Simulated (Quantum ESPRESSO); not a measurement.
# Collinear magnetic orders of BaMn2As2 with Quantum ESPRESSO

A self-consistent run ends on one state, which hangs on the start. Several orders of BaMn2As2 are started in Quantum ESPRESSO and their energies compared.

Main program and level: Quantum ESPRESSO 7.5; LDA; plane waves with GBRV 1.5 LDA potentials, no spin-orbit coupling.

Experimental background.

“Pressure Induced Metallization of BaMn2As2” (2011, arxiv:1110.4969) quotes from earlier work for BaMn2As2, tetragonal ThCr2Si2-type (bulk crystal): moment (local ordered moment per Mn) about 3.88 μB [literature value quoted in the introduction, from another sample].

Most raw output is cut from this account.

**1. The structure**

It takes space group I4/mmm (No. 139, tetragonal). The conventional cell has a = 4.264 Å, b = 4.264 Å, c = 13.381 Å, α = 90.00°, β = 90.00°, γ = 90.00°. Nearest to Ba lie 8 As at 3.54 Å. Mn has 4 As at 2.61 Å nearest. As has 4 Mn at 2.61 Å and 4 Ba at 3.54 Å nearest. Farther neighbours are not listed.

The cell comes from Materials Project 2023-11-01, a database of computed structures, and need not be the stable phase.

**2. Run 1, typed as ferro ++**

The signs are those of the starting moments on the seeded atoms, the atoms that are given a moment.

File pw.in:

```
&CONTROL
  calculation = 'scf'
  prefix = 'pwscf'
  outdir = './tmp'
  pseudo_dir = './pseudo'
  disk_io = 'nowf'
/
&SYSTEM
  ibrav = 0
  nat = 5
  ntyp = 3
  ecutwfc = 40
  ecutrho = 280
  nbnd = 38
  occupations = 'smearing'
  smearing = 'fd'
  degauss = 0.00734986
  nspin = 2
  starting_magnetization(1) = 0
  starting_magnetization(2) = 0.2333
  starting_magnetization(3) = 0
/
&ELECTRONS
  conv_thr = 1d-08
  electron_maxstep = 150
  mixing_beta = 0.3
/
ATOMIC_SPECIES
Ba    137.3270 ba_lda_v1.uspp.F.UPF
Mn     54.9380 mn_lda_v1.5.uspp.F.UPF
As     74.9216 as_lda_v1.uspp.F.UPF
CELL_PARAMETERS angstrom
  -2.1318397545    2.1318397545    6.6904855244
   2.1318397545   -2.1318397545    6.6904855244
   2.1318397545    2.1318397545   -6.6904855244
ATOMIC_POSITIONS crystal
Ba      0.0000000000    0.0000000000    0.0000000000
Mn      0.7500000000    0.2500000000    0.5000000000
Mn      0.2500000000    0.7500000000    0.5000000000
As      0.6380767200    0.6380767200    0.0000000000
As      0.3619232800    0.3619232800    0.0000000000
K_POINTS automatic
8 8 8 0 0 0
```

Started as:

```bash
> OMP_NUM_THREADS=1 mpirun -n 4 pw.x -nk 4 -in pw.in > pw.out
```

The job ended after 2.3 min (4 MPI ranks of Intel Xeon Platinum 8375C at 2.90GHz (Ice Lake), shared host; peak memory 0.87 GiB; 9 min of CPU time).

Spin moment in the atom's sphere by atom:

```
atom  spin moment in the atom's sphere (μB)
 Ba1                                   0.04
 Mn2                                   3.42
 Mn3                                   3.42
 As4                                  -0.06
 As5                                  -0.06
```

This step gave:

| Property | Result |
| --- | --- |
| smearing term TS | 0.1740 eV |
| magnetization | 7.33 μB |
| absolute magnetization | 7.672 μB |
| final state | ferromagnetic |

Spin density in the ac plane of the conventional cell at fractional y = 0.000, with atoms of Ba and Mn and As within 0.2 Å of it.

Ten even steps from '_' (0.0 e/Å³) to '@' (4.5 e/Å³), each cell a mean:
```
____________________________
____________________________
____________________________
____________________________
____________....____________
__________::##@@++..________
__________..++##--..________
____________________________
____________________________
____________________________
____________________________
____________________________
____________________________
____________________________
____________________________
____________________________
____________....____________
__________::%%@@++..________
__________..++##--..________
____________________________
____________________________
____________________________
____________________________
____________________________
```
Columns run along a (4.3 Å), rows up along c (13.4 Å), edges of the conventional cell, whose origin can differ from the input's. Atoms in or near the plane, at fractional coordinates: Ba at (0.00, 0.00), Mn at (0.50, 0.75), Mn at (0.50, 0.25), As at (0.00, 0.64), As at (0.00, 0.36).

Valence density in the ac plane of the conventional cell at fractional y = 0.000, with atoms of Ba and Mn and As within 0.2 Å of it. It is the smooth field of the valence electrons, not physical close to the nuclei.

Values in e/Å³, 24 rows by 14 columns, each cell a mean:
```
 0  1  1  1  0  0  0  0  0  0  0  1  1  1
 1  1  1  0  0  0  0  0  0  0  0  0  1  1
 0  0  0  0  0  0  0  0  0  0  0  0  0  0
 0  0  0  0  0  0  0  0  0  0  0  0  0  0
 0  0  0  0  0  1  2  2  1  0  0  0  0  0
 0  0  0  0  1  5 14 14 10  2  0  0  0  0
 0  0  0  0  1  3 11 12  7  1  0  0  0  0
 0  0  1  0  0  0  1  1  1  0  0  0  1  0
 2  0  1  0  0  0  0  0  0  0  0  1  0  1
 0  0  0  0  0  0  0  0  0  0  0  0  1  0
 0  0  0  0  0  0  0  0  0  0  0  0  0  0
 0  0  0  0  0  0  0  0  0  0  0  0  0  0
 0  0  0  0  0  0  0  0  0  0  0  0  0  0
 0  0  0  0  0  0  0  0  0  0  0  0  0  0
 1  0  1  0  0  0  0  0  0  0  0  0  0  0
 1  0  1  0  0  0  0  0  0  0  0  1  0  1
 0  0  0  0  0  1  2  2  1  0  0  0  0  0
 0  0  0  0  1  5 14 14 10  2  0  0  0  0
 0  0  0  0  1  3 11 12  7  1  0  0  0  0
 0  0  0  0  0  0  1  1  0  0  0  0  0  0
 0  0  0  0  0  0  0  0  0  0  0  0  0  0
 0  0  0  0  0  0  0  0  0  0  0  0  0  0
 1  1  1  0  0  0  0  0  0  0  0  1  1  1
-1  1  1  1  0  0  0  0  0  0  0  1  1  0
```
Columns run along a (4.3 Å), rows up along c (13.4 Å), edges of the conventional cell, whose origin can differ from the input's. Atoms in or near the plane, at fractional coordinates: Ba at (0.00, 0.00), Mn at (0.50, 0.75), Mn at (0.50, 0.25), As at (0.00, 0.64), As at (0.00, 0.36).

**3. Start 2: antiferro +−**

pw.in, as its differences from that of step 2:

```diff
@@ -10,6 +10,6 @@
   nat = 5
-  ntyp = 3
+  ntyp = 4
   ecutwfc = 40
   ecutrho = 280
-  nbnd = 38
+  nbnd = 34
   occupations = 'smearing'
@@ -20,3 +20,4 @@
   starting_magnetization(2) = 0.2333
-  starting_magnetization(3) = 0
+  starting_magnetization(3) = -0.2333
+  starting_magnetization(4) = 0
 /
@@ -29,3 +30,4 @@
 Ba    137.3270 ba_lda_v1.uspp.F.UPF
-Mn     54.9380 mn_lda_v1.5.uspp.F.UPF
+Mn1    54.9380 mn_lda_v1.5.uspp.F.UPF
+Mn2    54.9380 mn_lda_v1.5.uspp.F.UPF
 As     74.9216 as_lda_v1.uspp.F.UPF
@@ -37,4 +39,4 @@
 Ba      0.0000000000    0.0000000000    0.0000000000
-Mn      0.7500000000    0.2500000000    0.5000000000
-Mn      0.2500000000    0.7500000000    0.5000000000
+Mn1     0.7500000000    0.2500000000    0.5000000000
+Mn2     0.2500000000    0.7500000000    0.5000000000
 As      0.6380767200    0.6380767200    0.0000000000
```

The job ended after 2.8 min (4 MPI ranks; peak memory 0.87 GiB; 11 min of CPU time).

Spin moment in the atom's sphere by atom:

```
atom  spin moment in the atom's sphere (μB)
 Ba1                                   0.00
 Mn2                                   3.55
 Mn3                                  -3.55
 As4                                   0.00
 As5                                   0.00
```

This step gave:

* smearing term TS: 0.02879 eV
* magnetization: 0 μB
* absolute magnetization: 7.883 μB
* final state: antiferromagnetic

Spin density in the ac plane of the conventional cell at fractional y = 0.000, with atoms of Ba and Mn and As within 0.2 Å of it.

Values in e/Å³, 24 rows by 14 columns, each cell a mean:
```
 0.0  0.0  0.0  0.0  0.0  0.0  0.0  0.0  0.0  0.0  0.0  0.0  0.0  0.0
 0.0  0.0  0.0  0.0  0.0  0.0  0.0  0.0  0.0  0.0  0.0  0.0  0.0  0.0
 0.0  0.0  0.0  0.0  0.0  0.0  0.0  0.0  0.0  0.0  0.0  0.0  0.0  0.0
 0.0  0.0  0.0  0.0  0.0  0.0  0.0  0.0  0.0  0.0  0.0  0.0  0.0  0.0
 0.0  0.0  0.0  0.0  0.1  0.3  0.5  0.7  0.4  0.2  0.1  0.0  0.0  0.0
 0.0  0.0  0.0  0.1  0.3  1.2  3.7  4.6  2.4  0.6  0.1  0.0  0.0  0.0
 0.0  0.0  0.0  0.0  0.2  0.8  2.7  3.4  1.7  0.4  0.1  0.0  0.0  0.0
 0.0  0.0  0.0  0.0  0.0  0.1  0.2  0.3  0.2  0.1  0.0  0.0  0.0  0.0
 0.0  0.0  0.0  0.0  0.0  0.0  0.0  0.0  0.0  0.0  0.0  0.0  0.0  0.0
 0.0  0.0  0.0  0.0  0.0  0.0  0.0  0.0  0.0  0.0  0.0  0.0  0.0  0.0
 0.0  0.0  0.0  0.0  0.0  0.0  0.0  0.0  0.0  0.0  0.0  0.0  0.0  0.0
 0.0  0.0  0.0  0.0  0.0  0.0  0.0  0.0  0.0  0.0  0.0  0.0  0.0  0.0
 0.0  0.0  0.0  0.0  0.0  0.0  0.0  0.0  0.0  0.0  0.0  0.0  0.0  0.0
 0.0  0.0  0.0  0.0  0.0  0.0  0.0  0.0  0.0  0.0  0.0  0.0  0.0  0.0
 0.0  0.0  0.0  0.0  0.0  0.0  0.0  0.0  0.0  0.0  0.0  0.0  0.0  0.0
 0.0  0.0  0.0  0.0  0.0  0.0  0.0  0.0  0.0  0.0  0.0  0.0  0.0  0.0
 0.0  0.0  0.0  0.0 -0.1 -0.2 -0.5 -0.7 -0.4 -0.1  0.0  0.0  0.0  0.0
 0.0  0.0  0.0 -0.1 -0.3 -1.2 -3.8 -4.7 -2.5 -0.6 -0.1  0.0  0.0  0.0
 0.0  0.0  0.0 -0.1 -0.2 -0.8 -2.5 -3.3 -1.6 -0.5 -0.1  0.0  0.0  0.0
 0.0  0.0  0.0  0.0 -0.1 -0.1 -0.2 -0.3 -0.2 -0.1  0.0  0.0  0.0  0.0
 0.0  0.0  0.0  0.0  0.0  0.0  0.0  0.0  0.0  0.0  0.0  0.0  0.0  0.0
 0.0  0.0  0.0  0.0  0.0  0.0  0.0  0.0  0.0  0.0  0.0  0.0  0.0  0.0
 0.0  0.0  0.0  0.0  0.0  0.0  0.0  0.0  0.0  0.0  0.0  0.0  0.0  0.0
 0.0  0.0  0.0  0.0  0.0  0.0  0.0  0.0  0.0  0.0  0.0  0.0  0.0  0.0
```
Columns run along a (4.3 Å), rows up along c (13.4 Å), edges of the conventional cell, whose origin can differ from the input's. Atoms in or near the plane, at fractional coordinates: Ba at (0.00, 0.00), Mn at (0.50, 0.75), Mn at (0.50, 0.25), As at (0.00, 0.64), As at (0.00, 0.36).

Valence density in the ac plane of the conventional cell at fractional y = 0.000, with atoms of Ba and Mn and As within 0.2 Å of it. It is the smooth field of the valence electrons, not physical close to the nuclei.

Ten steps, logarithmic in the rise over the least value, from '0' (-1 e/Å³) to '9' (15 e/Å³), each cell a mean:
```
45543333334554
55433333333445
33333333333333
33333333333333
33333466543333
33334799964333
44444799854444
44444444444444
64444333334444
44443333333444
44333333333344
33333333333333
33333333333333
44433333333344
44443333334444
54444333334444
44444466544444
33344799964333
33334799854333
33333444433333
33333333333333
43333333333334
55443333333455
04543333334553
```
Columns run along a (4.3 Å), rows up along c (13.4 Å), edges of the conventional cell, whose origin can differ from the input's. Atoms in or near the plane, at fractional coordinates: Ba at (0.00, 0.00), Mn at (0.50, 0.75), Mn at (0.50, 0.25), As at (0.00, 0.64), As at (0.00, 0.36).

**4. Run 3, typed as antiferro q=(0,1/2,0) +−+−**

The cell is doubled to 10 atoms to hold this order. The wavevector q is in fractions of the reciprocal vectors of the crystal's primitive cell, as the cells of these inputs are built from it; moments change sign between cells as cos(2π q·R).

File pw.in:

```
&CONTROL
  calculation = 'scf'
  prefix = 'pwscf'
  outdir = './tmp'
  pseudo_dir = './pseudo'
  disk_io = 'nowf'
/
&SYSTEM
  ibrav = 0
  nat = 10
  ntyp = 4
  ecutwfc = 40
  ecutrho = 280
  nbnd = 64
  occupations = 'smearing'
  smearing = 'fd'
  degauss = 0.00734986
  nspin = 2
  starting_magnetization(1) = 0
  starting_magnetization(2) = 0.2333
  starting_magnetization(3) = -0.2333
  starting_magnetization(4) = 0
/
&ELECTRONS
  conv_thr = 2d-08
  electron_maxstep = 150
  mixing_beta = 0.3
/
ATOMIC_SPECIES
Ba    137.3270 ba_lda_v1.uspp.F.UPF
Mn1    54.9380 mn_lda_v1.5.uspp.F.UPF
Mn2    54.9380 mn_lda_v1.5.uspp.F.UPF
As     74.9216 as_lda_v1.uspp.F.UPF
CELL_PARAMETERS angstrom
  -2.1318397545    2.1318397545    6.6904855244
   4.2636795090   -4.2636795090   13.3809710488
   2.1318397545    2.1318397545   -6.6904855244
ATOMIC_POSITIONS crystal
Ba      0.0000000000    0.0000000000    0.0000000000
Ba      0.0000000000    0.5000000000    0.0000000000
Mn1     0.7500000000    0.1250000000    0.5000000000
Mn2     0.7500000000    0.6250000000    0.5000000000
Mn1     0.2500000000    0.3750000000    0.5000000000
Mn2     0.2500000000    0.8750000000    0.5000000000
As      0.6380767200    0.3190383600    0.0000000000
As      0.6380767200    0.8190383600    0.0000000000
As      0.3619232800    0.1809616400    0.0000000000
As      0.3619232800    0.6809616400    0.0000000000
K_POINTS automatic
8 4 8 0 0 0
```

Run time: 16 min. Hardware: 4 MPI ranks; peak memory 2.6 GiB; 64 min of CPU time.

Spin moment in the atom's sphere by atom:

```
atom  spin moment in the atom's sphere (μB)
 Ba1                                   0.00
 Ba2                                   0.00
 Mn3                                   3.50
 Mn4                                  -3.50
 Mn5                                   3.50
 Mn6                                  -3.50
 As7                                  -0.01
 As8                                   0.01
 As9                                  -0.01
As10                                   0.01
```

Numbers from this step:

```
smearing term TS       : 0.2112 eV
magnetization          : 0 μB
absolute magnetization : 15.55 μB
final state            : antiferromagnetic
```

**5. Run 4, typed as no spin polarisation**

File pw.in:

```
&CONTROL
  calculation = 'scf'
  prefix = 'pwscf'
  outdir = './tmp'
  pseudo_dir = './pseudo'
  disk_io = 'nowf'
/
&SYSTEM
  ibrav = 0
  nat = 5
  ntyp = 3
  ecutwfc = 40
  ecutrho = 280
  nbnd = 34
  occupations = 'smearing'
  smearing = 'fd'
  degauss = 0.00734986
/
&ELECTRONS
  conv_thr = 1d-08
  electron_maxstep = 150
  mixing_beta = 0.3
/
ATOMIC_SPECIES
Ba    137.3270 ba_lda_v1.uspp.F.UPF
Mn     54.9380 mn_lda_v1.5.uspp.F.UPF
As     74.9216 as_lda_v1.uspp.F.UPF
CELL_PARAMETERS angstrom
  -2.1318397545    2.1318397545    6.6904855244
   2.1318397545   -2.1318397545    6.6904855244
   2.1318397545    2.1318397545   -6.6904855244
ATOMIC_POSITIONS crystal
Ba      0.0000000000    0.0000000000    0.0000000000
Mn      0.7500000000    0.2500000000    0.5000000000
Mn      0.2500000000    0.7500000000    0.5000000000
As      0.6380767200    0.6380767200    0.0000000000
As      0.3619232800    0.3619232800    0.0000000000
K_POINTS automatic
8 8 8 0 0 0
```

Run time: 71 s. Hardware: 4 MPI ranks; peak memory 0.87 GiB; 4.7 min of CPU time.

Numbers from this step:

```
smearing term TS : 0.3190 eV
final state      : non-magnetic (no spin polarisation)
```

**6. Energies of the orders**

An order is kept where moments of 0.15 μB or more survive with the typed signs; meshes match where a doubled cell samples the same k points as the first cell.

Orders:

```
                     start        final state  typed order kept  energy over the lowest (meV a seeded atom)  largest site moment (μB)  net moment (μB a cell of the first run)  mesh matched  CPU time (s)
                  ferro ++      ferromagnetic               yes                                       326.3                     3.421                                     7.33           yes         542.3
              antiferro +-  antiferromagnetic               yes                                           0                     3.555                                        0           yes         668.2
antiferro q=(0,1/2,0) +-+-  antiferromagnetic               yes                                       152.2                     3.503                                        0           yes          3839
      no spin polarisation       non-magnetic                 -                                         912                         0                                        0           yes         283.2
```

**7. A Heisenberg model**

E = −Σ J e·e over ordered pairs of unit vectors, so each pair counts twice. As many shells are taken as there are differences of energy, so the couplings are solved for and no residual tests the model; further shells are folded in, and shells whose pairs keep their relative signs in all orders cancel and are not probed. Couplings from the energies:

```
 pair  distance (Å)  neighbours an atom  J (meV)
Mn-Mn         3.015                   4   -40.79
Mn-Mn         4.264                   4   -2.726
```

**8. Outcome**

* lowest state found: antiferromagnetic (from antiferro +-)
* largest site moment: 3.55 μB
* next state with moments: antiferromagnetic, 152 meV a seeded atom higher
* state without moments: 912 meV a seeded atom higher
* J of the weightiest shell (Mn-Mn, 3.02 Å; E = −Σ J e·e, ordered pairs): -40.8 meV

In words: The largest moment changes by 3.8 % between the kept orders, as for well localised moments. This is the lowest of 4 collinear or spinless starts, no proof of the ground state. A computed site moment is spin alone and hangs on the region that is counted: the program's spheres do not touch and miss the tail of the moment. Measured moments hold any orbital part as well, and belong to the order of the sample, which need not be the order of this run. Energies are free energies at an electronic temperature of 1160 K, which lowers moments and differences where the moments are itinerant.

Comparison with the measured values:

| quantity | measured | in the sphere |
| --- | --- | --- |
| moment (Mn) (μB) | 3.88 | 3.55 (-8.4 %) |

Measured values from arxiv:1110.4969 (2011).

**Verdict.** The moment is off by -8.4 %. No cell relaxation is part of this session.

[Logs and program files are shortened in this print: banners, set-up blocks, solver, clock and traceback lines can be left out without a mark of their own.]

[Logs are printed without paths, hosts, clocks, repeated set-up lines and the standing remarks that a program may print on its own settings, such as how far it seeks lower states.]

[Hosts, paths, dates, database ids (printed as entryN), source tags and the programs' standing remarks are cut or masked in the printed files.]

[Where a cell is said to come from a database of computed structures, the database is the Materials Project.]
